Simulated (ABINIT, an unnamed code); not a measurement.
# CaF2 (Fluorite): one start, several treatments of the self-energy, part 2 of 2

Wanted: the gap of CaF2 (Fluorite) under several approximations.

ABINIT 10.8.3.22 (patched build); LDA and many-body steps on it, plane waves. Known limits of the many-body steps: not at the basis limit; coarse k mesh.

So far. Step 5 (G0W0, Engel-Farid plasmon pole): Against G0W0 in ABINIT (4×4×4 mesh, 38 bands, screening to 114.3 eV, Godby-Needs plasmon pole), the gap moves by −0.024 eV. Step 6 (G0W0, von der Linden-Horsch plasmon pole): Against G0W0 in ABINIT (4×4×4 mesh, 38 bands, screening to 114.3 eV, Godby-Needs plasmon pole), the gap moves by +0.142 eV.

### 7. One-shot COHSEX

This step: one-shot COHSEX on LDA, plane waves, norm-conserving pseudopotentials.

run.abi

```
acell 3*1.0 Angstrom
rprim 
  0.000000000000 2.731000000000 2.731000000000
  2.731000000000 0.000000000000 2.731000000000
  2.731000000000 2.731000000000 -0.000000000000
ntypat 2
znucl 20 9
natom 3
typat 1 2 2
xred 
  0.000000000000 0.000000000000 0.000000000000
  0.250000000000 0.250000000000 0.250000000000
  0.750000000000 0.750000000000 0.750000000000
pp_dirpath "pseudos"
pseudos "Ca.upf, F.upf"
ecut 36
ngkpt 4 4 4
nshiftk 1
shiftk 0 0 0
kptopt 1
chksymbreak 0
istwfk *1
occopt 1
irdwfk 1
optdriver 4
nband 38
gwcalctyp 7
ecutsigx 36
symsigma 1
nkptgw 2
kptgw 
  0.5000000000 0.5000000000 0.0000000000
  0.0000000000 0.0000000000 0.0000000000
bdgw 
  10 14
  10 15
ecuteps 4.2
irdscr 1
indata_prefix "in"
outdata_prefix "out"
tmpdata_prefix "tmp"
```

The run is started by

```bash
> abinit run.abi > log
```

Numbers of over 12 decimals in the logs are rounded to 6 here.

What it wrote:

```text
.Version 10.8.3.22 of ABINIT. v10.8.2 released Aug 2026.

 Symmetries : space group Fm -3 m (#225); Bravais cF (face-center cubic)
[... echo of the input left out ...]
== DATASET  1 ==================================================================
-   mpi_nproc: 1, omp_nthreads: -1 (-1 if OMP is not activated)

--- !DatasetInfo
iteration_state: {dtset: 1, }
dimensions: {natom: 3, nkpt: 8, mband: 38, nsppol: 1, nspinor: 1, nspden: 1, mpw: 2874, }
cutoff_energies: {ecut:  36.0, pawecutdg:  -1.0, }
[...]
Band     E0 <VxcDFT>   SigX SigC(E0)      Z dSigC/dE  Sig(E)    E-E0       E
[...]
14   9.815 -14.791  -7.132  -5.004   1.000   0.000 -12.136   2.655  12.470
       15   9.815 -14.791  -7.132  -5.004   1.000   0.000 -12.136   2.655  12.470

== END DATASET(S) ==============================================================
================================================================================

 -outvars: echo values of variables after computation  --------
           etotal      0.0000000000E+00
            nband          38
             nkpt           8
          spgroup         225
 [... the other variables as echoed above ...]

 Calculation completed.
```

This step gave:

```
quasiparticle gap on the points computed              : 12.03 eV
starting gap on the mesh                              : 6.948 eV
k of the valence top                                  : 0.5, 0.5, 0
k of the conduction bottom                            : 0, 0, 0
least direct quasiparticle gap on the computed points : 12.34 eV
```

Against G0W0 in ABINIT (4×4×4 mesh, 38 bands, screening to 114.3 eV, Godby-Needs plasmon pole), the gap moves by +1.295 eV.

### 8. One-shot Hartree-Fock

This step: one-shot Hartree-Fock on LDA, plane waves, norm-conserving pseudopotentials.

Edit run.abi of step 7 so:

```diff
@@ -25,4 +25,4 @@
 optdriver 4
-nband 38
-gwcalctyp 7
+nband 16
+gwcalctyp 5
 ecutsigx 36
@@ -36,4 +36,4 @@
   10 15
-ecuteps 4.2
-irdscr 1
+ixc_sigma 40
+fftgw 31
 indata_prefix "in"
```

The run is started by

```bash
> abinit run.abi > log
```

What it wrote:

```text
.Version 10.8.3.22 of ABINIT. v10.8.2 released Aug 2026.

 Symmetries : space group Fm -3 m (#225); Bravais cF (face-center cubic)
[... echo of the input left out ...]
== DATASET  1 ==================================================================
-   mpi_nproc: 1, omp_nthreads: -1 (-1 if OMP is not activated)

--- !DatasetInfo
iteration_state: {dtset: 1, }
dimensions: {natom: 3, nkpt: 8, mband: 16, nsppol: 1, nspinor: 1, nspden: 1, mpw: 2874, }
cutoff_energies: {ecut:  36.0, pawecutdg:  -1.0, }
[...]
Band     E0 <VxcDFT>   SigX SigC(E0)      Z dSigC/dE  Sig(E)    E-E0       E
[...]
14   9.815 -14.791  -7.132   0.000   1.000   0.000  -7.132   7.659  17.473
       15   9.815 -14.791  -7.132   0.000   1.000   0.000  -7.132   7.659  17.473

== END DATASET(S) ==============================================================
================================================================================

 -outvars: echo values of variables after computation  --------
           etotal      0.0000000000E+00
            nband          16
             nkpt           8
          spgroup         225
 [... the other variables as echoed above ...]

 Calculation completed.
```

This step gave:

| Property | Result |
| --- | --- |
| quasiparticle gap on the points computed | 19.59 eV |
| starting gap on the mesh | 6.948 eV |
| k of the valence top | 0.5, 0.5, 0 |
| k of the conduction bottom | 0, 0, 0 |
| least direct quasiparticle gap on the computed points | 19.85 eV |

Against G0W0 in ABINIT (4×4×4 mesh, 38 bands, screening to 114.3 eV, Godby-Needs plasmon pole), the gap moves by +8.858 eV.

### 9. Screening, 4×4×4 mesh, 38 bands, screening to 114.3 eV

This step: RPA screening on LDA, plane waves, norm-conserving pseudopotentials.

Edit run.abi of step 8 so:

```diff
@@ -24,16 +24,14 @@
 irdwfk 1
-optdriver 4
-nband 16
-gwcalctyp 5
-ecutsigx 36
-symsigma 1
-nkptgw 2
-kptgw 
-  0.5000000000 0.5000000000 0.0000000000
-  0.0000000000 0.0000000000 0.0000000000
-bdgw 
-  10 14
-  10 15
-ixc_sigma 40
-fftgw 31
+optdriver 3
+nband 38
+ecuteps 4.2
+inclvkb 2
+awtr 1
+symchi 1
+gwcalctyp 2
+nfreqre 16
+freqremax 40 eV
+nfreqim 8
+spmeth 1
+nomegasf 120
 indata_prefix "in"
```

The run is started by

```bash
> abinit run.abi > log
```

What it wrote:

```text
.Version 10.8.3.22 of ABINIT. v10.8.2 released Aug 2026.

 Symmetries : space group Fm -3 m (#225); Bravais cF (face-center cubic)
[... echo of the input left out ...]
== DATASET  1 ==================================================================
-   mpi_nproc: 1, omp_nthreads: -1 (-1 if OMP is not activated)

--- !DatasetInfo
iteration_state: {dtset: 1, }
dimensions: {natom: 3, nkpt: 8, mband: 38, nsppol: 1, nspinor: 1, nspden: 1, mpw: 2874, }
cutoff_energies: {ecut:  36.0, pawecutdg:  -1.0, }
electrons: {nelect:   2.40000000E+01, charge:   0.00000000E+00, occopt:   1.00000000E+00, tsmear:   1.00000000E-02, }

 SCREENING: Calculation of the susceptibility and dielectric matrices

 Based on a program developped by R.W. Godby, V. Olevano, G. Onida, and L. Reining.
 Incorporated in ABINIT by V. Olevano, G.-M. Rignanese, and M. Torrent.
.Using double precision arithmetic ; gwpc =  8

[... cell and pseudopotentials left out ...]
--------------------------------------------------------------------------------

 ==== K-mesh for the wavefunctions ====
 Number of points in the irreducible wedge :     8
[... list of points left out ...]
 Together with 48 symmetry operations and time-reversal symmetry
 yields    64 points in the full Brillouin Zone.

 ==== Q-mesh for the screening function ====
 Number of points in the irreducible wedge :     8
[... list of points left out ...]
 Together with 48 symmetry operations and time-reversal symmetry
 yields    64 points in the full Brillouin Zone.

 setmesh: FFT mesh size selected  =    25x   25x   25
          total number of points  =        15625

 vcoul_init : cutoff-mode = AUXILIARY_FUNCTION
 q-points for optical limit:   1
     1)      0.000010    0.000020    0.000030

- screening: taking advantage of time-reversal symmetry
- Maximum band index for partially occupied states nbvw = 12
- Remaining bands to be divided among processors   nbcw = 26
- Number of bands treated by each node ~26

 Number of electrons calculated from density =   24.0000; Expected =   24.0000
 average of density, n =  0.087301
 r_s =    1.3984
 omega_plasma =   28.5013 [eV]

 calculating chi0 at frequencies [eV] :
  1    0.000000E+00    0.000000E+00
  2    2.666667E+00    0.000000E+00
  3    5.333333E+00    0.000000E+00
[...]
23    0.000000E+00    7.258797E+01
 24    0.000000E+00    1.022046E+02

--------------------------------------------------------------------------------
  q-point number  1        q = ( 0.000000, 0.000000, 0.000000) [r.l.u.]
--------------------------------------------------------------------------------
[... chi0 elements left out ...]
  [... further frequencies ...]

 No. of calculated frequencies >  15, stop printing
 For q-point:  0.000010 0.000020 0.000030
  dielectric constant =   2.2220
  dielectric constant without local fields =   2.3808

  Average fulfillment of the sum rule on Im[epsilon] for q-point    1 :     30.26  [%]
[... wings left out ...]
  q-point number  2        q = ( 0.250000, 0.000000, 0.000000) [r.l.u.]
--------------------------------------------------------------------------------
[... chi0 elements left out ...]
  [... further frequencies ...]

 No. of calculated frequencies >  15, stop printing
  Average fulfillment of the sum rule on Im[epsilon] for q-point    2 :     47.45  [%]

 [... 6 further q-points ...]
```

Numbers from this step:

| Item | Value |
| --- | --- |
| ε∞ with local fields, on this mesh, along the program's q direction | 2.222 |
| the same without local fields | 2.381 |
| plasma frequency | 28.50 eV |
| plane waves in the screening matrix | 113 |

### 10. G0W0, contour deformation

This step: G0W0 on LDA, plane waves, norm-conserving pseudopotentials.

Edit run.abi of step 9 so:

```diff
@@ -24,14 +24,16 @@
 irdwfk 1
-optdriver 3
+optdriver 4
 nband 38
+gwcalctyp 2
+ecutsigx 36
+symsigma 1
+nkptgw 2
+kptgw 
+  0.5000000000 0.5000000000 0.0000000000
+  0.0000000000 0.0000000000 0.0000000000
+bdgw 
+  10 14
+  10 15
 ecuteps 4.2
-inclvkb 2
-awtr 1
-symchi 1
-gwcalctyp 2
-nfreqre 16
-freqremax 40 eV
-nfreqim 8
-spmeth 1
-nomegasf 120
+irdscr 1
 indata_prefix "in"
```

The run is started by

```bash
> abinit run.abi > log
```

What it wrote:

```text
.Version 10.8.3.22 of ABINIT. v10.8.2 released Aug 2026.

 Symmetries : space group Fm -3 m (#225); Bravais cF (face-center cubic)
[... echo of the input left out ...]
== DATASET  1 ==================================================================
-   mpi_nproc: 1, omp_nthreads: -1 (-1 if OMP is not activated)

--- !DatasetInfo
iteration_state: {dtset: 1, }
dimensions: {natom: 3, nkpt: 8, mband: 38, nsppol: 1, nspinor: 1, nspden: 1, mpw: 2874, }
cutoff_energies: {ecut:  36.0, pawecutdg:  -1.0, }
[...]
Band     E0 <VxcDFT>   SigX SigC(E0)      Z dSigC/dE  Sig(E)    E-E0       E
[...]
15   9.815 -14.791  -7.132  -3.169   0.855  -0.170 -10.953   3.839  13.653
       15   0.000   0.000   0.000  -0.001   0.000   0.000  -0.001  -0.001  -0.001

== END DATASET(S) ==============================================================
================================================================================

 -outvars: echo values of variables after computation  --------
           etotal      0.0000000000E+00
            nband          38
             nkpt           8
          spgroup         225
 [... the other variables as echoed above ...]

 Calculation completed.
```

This step gave:

| Item | Value |
| --- | --- |
| G0W0 gap on the points computed | 10.70 eV |
| starting gap on the mesh | 6.948 eV |
| k of the valence top | 0.5, 0.5, 0 |
| k of the conduction bottom | 0, 0, 0 |
| least direct G0W0 gap on the computed points | 11.00 eV |

Against G0W0 in ABINIT (4×4×4 mesh, 38 bands, screening to 114.3 eV, Godby-Needs plasmon pole), the gap moves by −0.033 eV.

### 11. Side by side

```
                                     run   mesh  bands  screening cutoff (eV)  DFT gap (eV)  gap on the mesh (eV)  direct (eV)  ε∞ used
          G0W0, Godby-Needs plasmon pole  4×4×4     38                  114.3         6.948                10.735       11.042     2.22
          G0W0, Engel-Farid plasmon pole  4×4×4     38                  114.3         6.948                10.711       11.029     2.22
G0W0, von der Linden-Horsch plasmon pole  4×4×4     38                  114.3         6.948                10.877       11.212     2.22
                         one-shot COHSEX  4×4×4     38                  114.3         6.948                12.030       12.341     2.22
                   one-shot Hartree-Fock  4×4×4      -                      -         6.948                19.593       19.847        -
               G0W0, contour deformation  4×4×4     38                  114.3         6.948                10.702       11.001     2.22
```

### 12. Results

```
G0W0, Godby-Needs plasmon pole           : 10.735 eV
G0W0, Engel-Farid plasmon pole           : 10.711 eV
G0W0, von der Linden-Horsch plasmon pole : 10.877 eV
one-shot COHSEX                          : 12.030 eV
one-shot Hartree-Fock                    : 19.593 eV
G0W0, contour deformation                : 10.702 eV
known limits                             : not at the basis limit; coarse k mesh
```

What this shows: G0W0, Engel-Farid plasmon pole: −0.024 eV against G0W0, Godby-Needs plasmon pole. G0W0, von der Linden-Horsch plasmon pole: +0.142 eV against G0W0, Godby-Needs plasmon pole. One-shot COHSEX: +1.295 eV against G0W0, Godby-Needs plasmon pole. One-shot Hartree-Fock: +8.858 eV against G0W0, Godby-Needs plasmon pole. G0W0, contour deformation: −0.033 eV against G0W0, Godby-Needs plasmon pole. Bare exchange alone opens the gap to 19.59 eV; against G0W0, correlation takes back 8.86 eV. Static COHSEX lies above G0W0: it lacks the factor Z and overstates the Coulomb hole of the filled states. Bands and cutoff are finite, so the gap is not at the basis limit. The miss can reach some tenths of an eV and take either sign; the mesh is an error of its own. In the G0W0 runs levels were corrected at 2 k points alone, so a gap called «on the mesh» is the least over those, and an edge elsewhere would be missed. The 4×4×4 mesh is coarse for this cell, which bears on the long-range parts of exchange and screening.

[Paths, hosts, dates, memory and timing lines, banners, echoed tables and standing remarks are left out of the program output.]

[Logs are printed without paths, hosts, clocks, repeated set-up lines and the standing remarks that a program may print on its own settings, such as how far it seeks lower states.]

[Runs of the session that timed out or met a known fault of the program may be left out.]

[Hosts, paths, dates, database ids (printed as entryN), source tags and the programs' standing remarks are cut or masked in the printed files.]

[G0W0 gaps are taken among the corrected bands and points alone; a level outside them can change the order at an edge.]

[Where the unnamed code stands beside ABINIT at settings called matched, ABINIT's density can come from a denser mesh and the files from another edition; pairs whose starting gaps differed by over 0.03 eV were left out, so agreement reads better than it is.]
